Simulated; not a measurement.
**KI (Pm-3m): converging a phonon calculation**

How do the frequencies of KI (Pm-3m) move with q mesh, k mesh and cutoff?

Method: DFT LDA, scalar-relativistic, plane waves, PAW; PAW set soft_1.

Most raw output is cut from this account.

## Step 1: Starting point

The structure is cubic, space group Pm-3m (No. 221). The conventional cell has a = 4.121 Å, b = 4.121 Å, c = 4.121 Å, α = 90.00°, β = 90.00°, γ = 90.00°. Nearest to K lie 8 I at 3.57 Å. I has 8 K at 3.57 Å nearest. Farther neighbours and most contacts between anions are not listed.

## Step 2: Relaxing to small forces for the phonons

Phonons need a cell at rest on their own settings, so the relaxation is repeated with tight tolerances on forces and stress on the k mesh and occupations of the first response run.

File input.yaml:

```yaml
crystal:
  lattice:
    - [4.1212982308, 0.0, 0.0]
    - [0.0, 4.1212982308, 0.0]
    - [0.0, 0.0, 4.1212982308]
  atoms:
    - { symbol: K, position: [0.0, 0.0, 0.0] }
    - { symbol: I, position: [0.5, 0.5, 0.5] }
kpoints:
  mp_grid: { grid: [8, 8, 8] }
hamiltonian:
  xc: lda
  pseudopotentials: { kind: paw, paw: { folder: soft_1 }, xc_functional: pbe }
scf:
  occupations: { method: fixed }
output:
  forces: true
  stress: true
  eigenvalues: true
  write_density: true
  write_potential: true
  elf: true
  volumetric_format: npy
relax:
  adjacent_minimum: "off"
  f_tol: 0.001
  max_steps: 60
  cell: { stress_tol: 0.01 }
```

Started as:

```bash
> dft run input.yaml --threads 4 --pin off --max-ram 10240MiB --backend cpu --events-out ev --progress --plain --runs-dir out
```

Elapsed: 1.2 s, on 4 threads of Intel Xeon Platinum 8488C (Sapphire Rapids), shared host; peak memory 0.4 GiB.

Little changed from the start: no atom moved by 0.005 Å and no cell edge by 0.1 %.

Numbers from this step:

| Quantity | Value |
| --- | --- |
| pressure | -0.009898 GPa |
| gap on the k-mesh | 3.322 eV |
| volume per atom | 35.00 Å³ |
| direct gap on mesh | 3.533 eV |

ELF in the ac plane at fractional y = 0.000, with atoms of K within 0.2 Å of it. It is the smooth field of the valence electrons, not physical close to the nuclei.

Values, 14 rows by 14 columns, each cell a mean:
```
0.72 0.82 0.87 0.75 0.27 0.04 0.01 0.01 0.01 0.06 0.48 0.80 0.87 0.79
0.86 0.87 0.82 0.60 0.14 0.02 0.01 0.02 0.01 0.03 0.30 0.69 0.86 0.87
0.82 0.78 0.57 0.25 0.04 0.02 0.03 0.03 0.02 0.02 0.08 0.33 0.69 0.80
0.54 0.44 0.20 0.06 0.02 0.03 0.05 0.05 0.04 0.03 0.03 0.08 0.30 0.48
0.08 0.05 0.02 0.02 0.03 0.05 0.06 0.07 0.06 0.05 0.03 0.02 0.03 0.06
0.01 0.01 0.02 0.03 0.05 0.06 0.07 0.07 0.07 0.06 0.04 0.02 0.01 0.01
0.01 0.01 0.02 0.04 0.06 0.07 0.08 0.08 0.07 0.07 0.05 0.03 0.02 0.01
0.01 0.01 0.02 0.03 0.05 0.07 0.07 0.08 0.07 0.06 0.05 0.03 0.01 0.01
0.05 0.03 0.02 0.02 0.04 0.05 0.07 0.07 0.06 0.05 0.03 0.02 0.02 0.04
0.32 0.24 0.08 0.03 0.02 0.04 0.05 0.06 0.05 0.03 0.02 0.04 0.14 0.27
0.78 0.73 0.47 0.18 0.03 0.02 0.03 0.04 0.03 0.02 0.06 0.25 0.60 0.75
0.87 0.86 0.76 0.47 0.08 0.02 0.02 0.02 0.02 0.02 0.20 0.57 0.82 0.87
0.77 0.84 0.86 0.73 0.24 0.03 0.01 0.01 0.01 0.05 0.44 0.78 0.87 0.82
0.59 0.77 0.87 0.78 0.32 0.05 0.01 0.01 0.01 0.08 0.54 0.82 0.86 0.72
```
Columns run along a (4.1 Å), rows up along c (4.1 Å). Atoms in or near the plane, at fractional coordinates: K at (0.00, 0.00).

Valence density in the ac plane at fractional y = 0.000, with atoms of K within 0.2 Å of it. It is the smooth field of the valence electrons, not physical close to the nuclei.

Ten even steps from '0' (0.0 e/Å³) to '9' (4.3 e/Å³), each cell a mean:
```
98410000000158
65200000000135
21000000000011
00000000000000
00000000000000
00000000000000
00000000000000
00000000000000
00000000000000
00000000000000
11000000000001
43100000000024
97310000000158
99410000000269
```
Columns run along a (4.1 Å), rows up along c (4.1 Å). Atoms in or near the plane, at fractional coordinates: K at (0.00, 0.00).

Electrostatic potential energy in the ac plane at fractional y = 0.000, with atoms of K within 0.2 Å of it. With pseudopotentials it is smooth inside the atoms' cores, unlike the true potential.

Ten even steps from '0' (-39 eV) to '9' (10 eV), each cell a mean:
```
00378999998610
12589999998741
56889999999876
88999999999988
99999999999999
99999999999999
99999999999999
99999999999999
99999999999999
89999999999998
67899999999887
23689999999853
00379999998620
00268999998510
```
Columns run along a (4.1 Å; values clipped at the 3rd and 97th percentile), rows up along c (4.1 Å). Atoms in or near the plane, at fractional coordinates: K at (0.00, 0.00).

The forces vanish by symmetry and the pressure is -0.010 GPa, within the tolerances set. The cell now holds 35.00 Å³/atom.

## Step 3: Response at finite wavevector

Stability and thermal properties need the whole zone. Linear response on a 4×4×4 q mesh gives force constants as far as a supercell of that size would, and the tensors from the zone-centre run are typed in so that the long-range dipole term is interpolated apart.

input.yaml, the sections that differ from step 2:

```yaml
output:
  eigenvalues: true
phonons:
  method: dfpt
  qmesh: [4, 4, 4]
  temperatures: { t_max: 1000, t_step: 50 }
  qpath:
    path:
      - [[0.0, 0.0, 0.0], [0.0, 0.5, 0.0], [0.5, 0.5, 0.0], [0.0, 0.0, 0.0], [0.5, 0.5, 0.5], [0.0, 0.5, 0.0]]
      - [[0.5, 0.5, 0.5], [0.5, 0.5, 0.0]]
    npoints: 10
  non_analytic_term:
    high_frequency_dielectric_tensor: [[3.5745, 0.0, 0.0], [0.0, 3.5745, 0.0], [0.0, 0.0, 3.5745]]
    born_effective_charges:
      - { species: K, tensor: [[1.2233, 0.0, 0.0], [0.0, 1.2233, 0.0], [0.0, 0.0, 1.2233]] }
      - { species: I, tensor: [[-1.2233, 0.0, 0.0], [0.0, -1.2233, 0.0], [0.0, 0.0, -1.2233]] }
    source: "zone-centre run at this cell"
# crystal, kpoints, hamiltonian, scf: as in step 2
# relax: removed
```

Wall time 92 s (4 threads); peak memory 1.1 GiB.

Numbers from this step:

| Quantity | Value |
| --- | --- |
| sum-rule residual before enforcement | 1.72e-5 eV/Å² |
| lowest frequency on the path | 0 cm⁻¹ |
| point group | m-3m |
| highest frequency on the path or at a solved wavevector | 137.5 cm⁻¹ |
| mean frequency | 75.7 cm⁻¹ |
| Debye temperature (second moment) | 149 K |
| logarithmic mean frequency | 70.4 cm⁻¹ |
| highest optical mode at the zone centre (no LO-TO term) | 88.12 cm⁻¹ |
| lowest optical zone-centre mode | 88.12 cm⁻¹ |
| lowest mode on the q mesh (acoustic modes at Γ apart) | 24.08 cm⁻¹ |
| zero-point energy per atom | 14.08 meV |
| heat capacity at 300 K | 24.64 J/(mol atoms K) |
| vibrational entropy at 300 K | 52.19 J/(mol atoms K) |

Frequencies (cm⁻¹) solved at each irreducible wavevector; negative means imaginary. Frequencies by wavevector, by row:

| q in reciprocal lattice units | star | mode 1 | mode 2 | mode 3 | mode 4 | mode 5 | mode 6 |
| --- | --- | --- | --- | --- | --- | --- | --- |
| 0 0 0 | 1 | 0 | 0 | 0 | 88.1 | 88.1 | 88.1 |
| 0 0 0.25 | 6 | 24.1 | 24.1 | 58.9 | 81.9 | 81.9 | 135.4 |
| 0 0 -0.5 | 3 | 37.9 | 37.9 | 73.1 | 73.1 | 81.9 | 137.5 |
| 0 0.25 0.25 | 12 | 28.6 | 50.3 | 66.7 | 77.2 | 98.8 | 113.9 |
| 0 0.25 -0.5 | 12 | 33.6 | 61 | 70.4 | 71.4 | 95.8 | 117.8 |
| 0 -0.5 -0.5 | 3 | 28.1 | 65.7 | 65.7 | 69.7 | 108.4 | 108.4 |
| 0.25 0.25 0.25 | 8 | 54.5 | 54.5 | 66.9 | 94.2 | 94.2 | 101.4 |
| 0.25 0.25 -0.5 | 12 | 58.9 | 59.5 | 68.7 | 88.5 | 94.4 | 109.4 |
| 0.25 -0.5 -0.5 | 6 | 57.5 | 68.7 | 68.7 | 88 | 105.4 | 105.4 |
| -0.5 -0.5 -0.5 | 1 | 71.6 | 71.6 | 71.6 | 102.4 | 102.4 | 102.4 |

Interpolated from a 4×4×4 q mesh, with the LO-TO term (at Γ the limit along the path; where Γ stands inside the path, tables give the limit on arrival). The phonon branches at the labelled points (cm⁻¹):

| point | branch 1 | branch 2 | branch 3 | branch 4 | branch 5 | branch 6 |
| --- | --- | --- | --- | --- | --- | --- |
| Γ | 0 | 0 | 0 | 88 | 88 | 133 |
| halfway | 24 | 24 | 59 | 82 | 82 | 135 |
| X | 38 | 38 | 73 | 73 | 82 | 138 |
| halfway | 34 | 61 | 70 | 71 | 96 | 118 |
| M | 28 | 66 | 66 | 70 | 108 | 108 |
| halfway | 29 | 50 | 67 | 77 | 99 | 114 |
| Γ | 0 | 0 | 0 | 88 | 88 | 133 |
| halfway | 54 | 54 | 67 | 94 | 94 | 101 |
| R | 72 | 72 | 72 | 102 | 102 | 102 |
| halfway | 59 | 60 | 69 | 88 | 94 | 109 |
| X | 38 | 38 | 73 | 73 | 82 | 138 |
| jump to R | 72 | 72 | 72 | 102 | 102 | 102 |
| halfway | 58 | 69 | 69 | 88 | 105 | 105 |
| M | 28 | 66 | 66 | 70 | 108 | 108 |

Symmetry leaves 10 wavevectors to solve. The lowest mode among them, the acoustic zeros apart, lies at q = (0, 0, 0.25) and is real, 24.1 cm⁻¹.

## Step 4: Another q mesh, q mesh 2×2×2

The q mesh is changed to 2×2×2, to see how far the force constants must reach.

input.yaml, as its differences from that of step 3:

```diff
@@ -19,3 +19,3 @@
   method: dfpt
-  qmesh: [4, 4, 4]
+  qmesh: [2, 2, 2]
   temperatures: { t_max: 1000, t_step: 50 }
```

Elapsed: 21 s, on 4 threads; peak memory 0.7 GiB; 75 s of CPU time.

Numbers from this step:

```
mean frequency                                        : 75.4 cm⁻¹
logarithmic mean frequency                            : 69.4 cm⁻¹
lowest mode on the q mesh (acoustic modes at Γ apart) : 28.1 cm⁻¹
zero-point energy per atom                            : 14.03 meV
heat capacity at 300 K                                : 24.63 J/(mol atoms K)
vibrational entropy at 300 K                          : 52.52 J/(mol atoms K)
```

Frequencies (cm⁻¹) solved at each irreducible wavevector; negative means imaginary. Frequencies by wavevector, by row:

| q in reciprocal lattice units | star | mode 1 | mode 2 | mode 3 | mode 4 | mode 5 | mode 6 |
| --- | --- | --- | --- | --- | --- | --- | --- |
| 0 0 0 | 1 | 0 | 0 | 0 | 88.1 | 88.1 | 88.1 |
| 0 0 -0.5 | 3 | 37.9 | 37.9 | 73.1 | 73.1 | 81.9 | 137.5 |
| 0 -0.5 -0.5 | 3 | 28.1 | 65.7 | 65.7 | 69.7 | 108.4 | 108.4 |
| -0.5 -0.5 -0.5 | 1 | 71.6 | 71.6 | 71.6 | 102.4 | 102.4 | 102.4 |

Interpolated from a 2×2×2 q mesh, rough between the solved points, with the LO-TO term (at Γ the limit along the path; where Γ stands inside the path, tables give the limit on arrival). Phonon branches along the path, in cm⁻¹:

| point | branch 1 | branch 2 | branch 3 | branch 4 | branch 5 | branch 6 |
| --- | --- | --- | --- | --- | --- | --- |
| Γ | 0 | 0 | 0 | 88 | 88 | 133 |
| halfway | 24 | 24 | 57 | 82 | 82 | 135 |
| X | 38 | 38 | 73 | 73 | 82 | 138 |
| halfway | 33 | 58 | 71 | 72 | 95 | 122 |
| M | 28 | 66 | 66 | 70 | 108 | 108 |
| halfway | 28 | 46 | 65 | 77 | 102 | 117 |
| Γ | 0 | 0 | 0 | 88 | 88 | 133 |
| halfway | 50 | 50 | 66 | 95 | 95 | 107 |
| R | 72 | 72 | 72 | 102 | 102 | 102 |
| halfway | 55 | 56 | 69 | 86 | 96 | 113 |
| X | 38 | 38 | 73 | 73 | 82 | 138 |
| jump to R | 72 | 72 | 72 | 102 | 102 | 102 |
| halfway | 54 | 68 | 68 | 88 | 106 | 106 |
| M | 28 | 66 | 66 | 70 | 108 | 108 |

The mean frequency is 75.4 cm⁻¹, -0.3 cm⁻¹ against the base run.

The highest branch reaches 138 cm⁻¹ on this path, at X. No branch goes imaginary on this path.

## Step 5: Another q mesh, k-mesh 9×9×9, q mesh 3×3×3

The q mesh is changed to 3×3×3, to see how far the force constants must reach; the k mesh is 9×9×9, against 8×8×8 in the base run, so that the q mesh divides it.

input.yaml, as its differences from that of step 4:

```diff
@@ -9,3 +9,3 @@
 kpoints:
-  mp_grid: { grid: [8, 8, 8] }
+  mp_grid: { grid: [9, 9, 9] }
 hamiltonian:
@@ -19,3 +19,3 @@
   method: dfpt
-  qmesh: [2, 2, 2]
+  qmesh: [3, 3, 3]
   temperatures: { t_max: 1000, t_step: 50 }
```

It took 44 s on 4 threads; peak memory 1.3 GiB.

Frequencies (cm⁻¹) solved at each irreducible wavevector; negative means imaginary. Frequencies by wavevector, by row:

| q in reciprocal lattice units | star | mode 1 | mode 2 | mode 3 | mode 4 | mode 5 | mode 6 |
| --- | --- | --- | --- | --- | --- | --- | --- |
| 0 0 0 | 1 | 0 | 0 | 0 | 88.1 | 88.1 | 88.1 |
| 0 0 0.3333 | 6 | 30.9 | 30.9 | 71.5 | 78 | 78 | 136.5 |
| 0 0.3333 0.3333 | 12 | 31 | 59.1 | 72.5 | 73 | 103.7 | 107.7 |
| 0.3333 0.3333 0.3333 | 8 | 64.3 | 64.3 | 67.3 | 97.8 | 97.8 | 100 |

The mean frequency is 75.6 cm⁻¹, -0.1 cm⁻¹ against the base run, whose k mesh differs too.

## Step 6: Another q mesh, k-mesh 12×12×12, q mesh 6×6×6

The q mesh is changed to 6×6×6, to see how far the force constants must reach; the k mesh is 12×12×12, against 8×8×8 in the base run, so that the q mesh divides it.

input.yaml, as its differences from that of step 5:

```diff
@@ -9,3 +9,3 @@
 kpoints:
-  mp_grid: { grid: [9, 9, 9] }
+  mp_grid: { grid: [12, 12, 12] }
 hamiltonian:
@@ -19,3 +19,3 @@
   method: dfpt
-  qmesh: [3, 3, 3]
+  qmesh: [6, 6, 6]
   temperatures: { t_max: 1000, t_step: 50 }
```

Elapsed: 13 min, on 4 threads; peak memory 4.3 GiB; 51 min of CPU time.

The mean frequency is 75.7 cm⁻¹, +0.0 cm⁻¹ against the base run, whose k mesh differs too.

## Step 7: Side by side

Times are for 4 threads of Intel Xeon Platinum 8488C (Sapphire Rapids), shared host. Results by setting:

| no. | q mesh | k-mesh | mean frequency (cm⁻¹) | zero-point energy per atom (meV) | lowest frequency on the path (cm⁻¹) | time | memory (GiB) |
| --- | --- | --- | --- | --- | --- | --- | --- |
| 1 | 2×2×2 | 8×8×8 | 75.4 | 14.03 | 0 | 21 s | 0.70 |
| 2 | 3×3×3 | 9×9×9 | 75.6 | 14.07 | 0 | 44 s | 1.3 |
| 3 | 6×6×6 | 12×12×12 | 75.7 | 14.09 | 0 | 13 min | 4.3 |

The runs together. Phonon density of states against wavenumber; read off at these points; values in 1/cm⁻¹/cell:

| wavenumber (cm⁻¹) | 2×2×2, 8×8×8 | 3×3×3, 9×9×9 | 6×6×6, 12×12×12 |
| --- | --- | --- | --- |
| 1.0 | 2.0e-5 | 1.0e-5 | 1.0e-5 |
| 5.0 | 3.0e-4 | 2.7e-4 | 2.6e-4 |
| 9.0 | 0.00124 | 0.0011 | 9.7e-4 |
| 13.0 | 0.00297 | 0.00237 | 0.00234 |
| 15.0 | 0.00436 | 0.00347 | 0.00352 |
| 19.0 | 0.00783 | 0.00672 | 0.00628 |
| 23.0 | 0.0122 | 0.0108 | 0.00982 |
| 27.0 | 0.0195 | 0.0170 | 0.0154 |
| 31.0 | 0.0527 | 0.0428 | 0.0400 |
| 35.0 | 0.0616 | 0.0596 | 0.0534 |
| 37.0 | 0.0639 | 0.0611 | 0.0554 |
| 41.0 | 0.0489 | 0.0480 | 0.0442 |
| 45.0 | 0.0457 | 0.0446 | 0.0425 |
| 49.0 | 0.0460 | 0.0432 | 0.0438 |
| 53.0 | 0.0454 | 0.0445 | 0.0451 |
| 57.0 | 0.0482 | 0.0451 | 0.0526 |
| 59.0 | 0.0491 | 0.0509 | 0.0542 |
| 63.0 | 0.0569 | 0.0523 | 0.0667 |
| 67.0 | 0.0990 | 0.0695 | 0.0892 |
| 69.0 | 0.180 | 0.109 | 0.232 |
| 71.0 | 0.126 | 0.248 | 0.156 |
| 75.0 | 0.0745 | 0.0747 | 0.0587 |
| 79.0 | 0.0561 | 0.0576 | 0.0566 |
| 81.0 | 0.0601 | 0.0606 | 0.0596 |
| 85.0 | 0.0614 | 0.0669 | 0.0657 |
| 89.0 | 0.0568 | 0.0628 | 0.0636 |
| 93.0 | 0.0515 | 0.0612 | 0.0622 |
| 97.0 | 0.0564 | 0.067 | 0.0574 |
| 101.0 | 0.0648 | 0.0696 | 0.0612 |
| 103.0 | 0.0671 | 0.0987 | 0.0838 |
| 105.0 | 0.0718 | 0.0684 | 0.0794 |
| 107.0 | 0.0653 | 0.0447 | 0.0771 |
| 111.0 | 0.0435 | 0.0309 | 0.0396 |
| 115.0 | 0.0325 | 0.0269 | 0.0277 |
| 119.0 | 0.0283 | 0.0248 | 0.0228 |
| 123.0 | 0.0263 | 0.0234 | 0.0202 |
| 125.0 | 0.0254 | 0.0232 | 0.0194 |
| 129.0 | 0.0243 | 0.0224 | 0.0181 |
| 133.0 | 0.0191 | 0.0166 | 0.0138 |
| 137.0 | 0.00331 | 0.00382 | 0.00195 |

The runs together, line C_V. C_V against temperature; values in J/mol-atom/K:

| temperature (K) | 2×2×2, 8×8×8 | 3×3×3, 9×9×9 | 6×6×6, 12×12×12 |
| --- | --- | --- | --- |
| 0 | 0 | 0 | 0 |
| 50 | 16.9 | 16.9 | 16.9 |
| 100 | 22.4 | 22.4 | 22.4 |
| 150 | 23.8 | 23.8 | 23.8 |
| 200 | 24.3 | 24.3 | 24.3 |
| 250 | 24.5 | 24.5 | 24.5 |
| 300 | 24.6 | 24.6 | 24.6 |
| 350 | 24.7 | 24.7 | 24.7 |
| 400 | 24.8 | 24.8 | 24.8 |
| 450 | 24.8 | 24.8 | 24.8 |
| 500 | 24.8 | 24.8 | 24.8 |
| 550 | 24.8 | 24.8 | 24.9 |
| 600 | 24.9 | 24.9 | 24.9 |
| 650 | 24.9 | 24.9 | 24.9 |
| 700 | 24.9 | 24.9 | 24.9 |
| 750 | 24.9 | 24.9 | 24.9 |
| 800 | 24.9 | 24.9 | 24.9 |
| 850 | 24.9 | 24.9 | 24.9 |
| 900 | 24.9 | 24.9 | 24.9 |
| 950 | 24.9 | 24.9 | 24.9 |
| 1000 | 24.9 | 24.9 | 24.9 |

## Step 8: Another k mesh, k-mesh 2×2×2, q mesh 2×2×2

The k mesh is changed to 2×2×2 on a small fixed q mesh, to find the coarsest that serves.

input.yaml, the sections that differ from step 6:

```yaml
kpoints:
  mp_grid: { grid: [2, 2, 2] }
phonons:
  method: dfpt
  dielectric: true
  rigid_motions: translations
  qmesh: [2, 2, 2]
  temperatures: { t_max: 1000, t_step: 50 }
  qpath:
    path:
      - [[0.0, 0.0, 0.0], [0.0, 0.5, 0.0], [0.5, 0.5, 0.0], [0.0, 0.0, 0.0], [0.5, 0.5, 0.5], [0.0, 0.5, 0.0]]
      - [[0.5, 0.5, 0.5], [0.5, 0.5, 0.0]]
    npoints: 10
# crystal, hamiltonian, scf, output: as in step 6
```

Run time: 6.9 s. Hardware: 4 threads; peak memory 0.58 GiB.

The run finished; it serves as a test, and its numbers are not taken as the result.

## Step 9: Another k mesh, k-mesh 4×4×4, q mesh 2×2×2

The k mesh is changed to 4×4×4 on a small fixed q mesh, to find the coarsest that serves.

input.yaml, as its differences from that of step 8:

```diff
@@ -9,3 +9,3 @@
 kpoints:
-  mp_grid: { grid: [2, 2, 2] }
+  mp_grid: { grid: [4, 4, 4] }
 hamiltonian:
```

Elapsed: 10 s, on 4 threads; peak memory 0.54 GiB; 35 s of CPU time.

The run finished; it serves as a test, and its numbers are not taken as the result.

## Step 10: Another k mesh, k-mesh 6×6×6, q mesh 2×2×2

The k mesh is changed to 6×6×6 on a small fixed q mesh, to find the coarsest that serves.

input.yaml, as its differences from that of step 9:

```diff
@@ -9,3 +9,3 @@
 kpoints:
-  mp_grid: { grid: [4, 4, 4] }
+  mp_grid: { grid: [6, 6, 6] }
 hamiltonian:
```

Run time: 16 s. Hardware: 4 threads; peak memory 0.58 GiB; 56 s of CPU time.

The highest optical mode at the zone centre (no LO-TO term) is 88.1 cm⁻¹, -0.1 cm⁻¹ against the base run.

The log warns of the k mesh: “the force constants stand on the 6×6×6 k-mesh, whose period is 12.49 times the interband length at k = (0.0000, 0.0000, 0.0000), direct gap 3.762 eV, under 14: take them and everything formed from them as unconverged”.

## Step 11: Another k mesh, q mesh 2×2×2

The k mesh is changed to 8×8×8 on a small fixed q mesh, to find the coarsest that serves.

input.yaml, as its differences from that of step 10:

```diff
@@ -9,3 +9,3 @@
 kpoints:
-  mp_grid: { grid: [6, 6, 6] }
+  mp_grid: { grid: [8, 8, 8] }
 hamiltonian:
```

Elapsed: 26 s, on 4 threads; peak memory 0.73 GiB.

Frequencies (cm⁻¹) solved at each irreducible wavevector; negative means imaginary. Frequencies by wavevector, by row:

| q in reciprocal lattice units | star | mode 1 | mode 2 | mode 3 | mode 4 | mode 5 | mode 6 |
| --- | --- | --- | --- | --- | --- | --- | --- |
| 0 0 0 | 1 | 0 | 0 | 0 | 88.1 | 88.1 | 88.1 |
| 0 0 -0.5 | 3 | 37.9 | 37.9 | 73.1 | 73.1 | 81.9 | 137.5 |
| 0 -0.5 -0.5 | 3 | 28.1 | 65.7 | 65.7 | 69.7 | 108.4 | 108.4 |
| -0.5 -0.5 -0.5 | 1 | 71.6 | 71.6 | 71.6 | 102.4 | 102.4 | 102.4 |

The highest optical mode at the zone centre (no LO-TO term) is 88.1 cm⁻¹, +0.0 cm⁻¹ against the base run.

## Step 12: Another k mesh, k-mesh 12×12×12, q mesh 2×2×2

The k mesh is changed to 12×12×12 on a small fixed q mesh, to find the coarsest that serves.

input.yaml, as its differences from that of step 11:

```diff
@@ -9,3 +9,3 @@
 kpoints:
-  mp_grid: { grid: [8, 8, 8] }
+  mp_grid: { grid: [12, 12, 12] }
 hamiltonian:
```

Wall time 58 s (4 threads); peak memory 1.2 GiB.

Frequencies (cm⁻¹) solved at each irreducible wavevector; negative means imaginary. Frequencies by wavevector, by row:

| q in reciprocal lattice units | star | mode 1 | mode 2 | mode 3 | mode 4 | mode 5 | mode 6 |
| --- | --- | --- | --- | --- | --- | --- | --- |
| 0 0 0 | 1 | 0 | 0 | 0 | 88.1 | 88.1 | 88.1 |
| 0 0 -0.5 | 3 | 37.9 | 37.9 | 73.1 | 73.1 | 81.9 | 137.5 |
| 0 -0.5 -0.5 | 3 | 28.1 | 65.7 | 65.7 | 69.7 | 108.4 | 108.4 |
| -0.5 -0.5 -0.5 | 1 | 71.6 | 71.6 | 71.6 | 102.4 | 102.4 | 102.4 |

The highest optical mode at the zone centre (no LO-TO term) is 88.1 cm⁻¹, +0.0 cm⁻¹ against the base run.

(Continued in part 2 of 2.)

[Logs are printed without paths, hosts, clocks, repeated set-up lines and the standing remarks that a program may print on its own settings, such as how far it seeks lower states.]

[Hosts, paths, dates, database ids (printed as entryN), source tags and the programs' standing remarks are cut or masked in the printed files.]
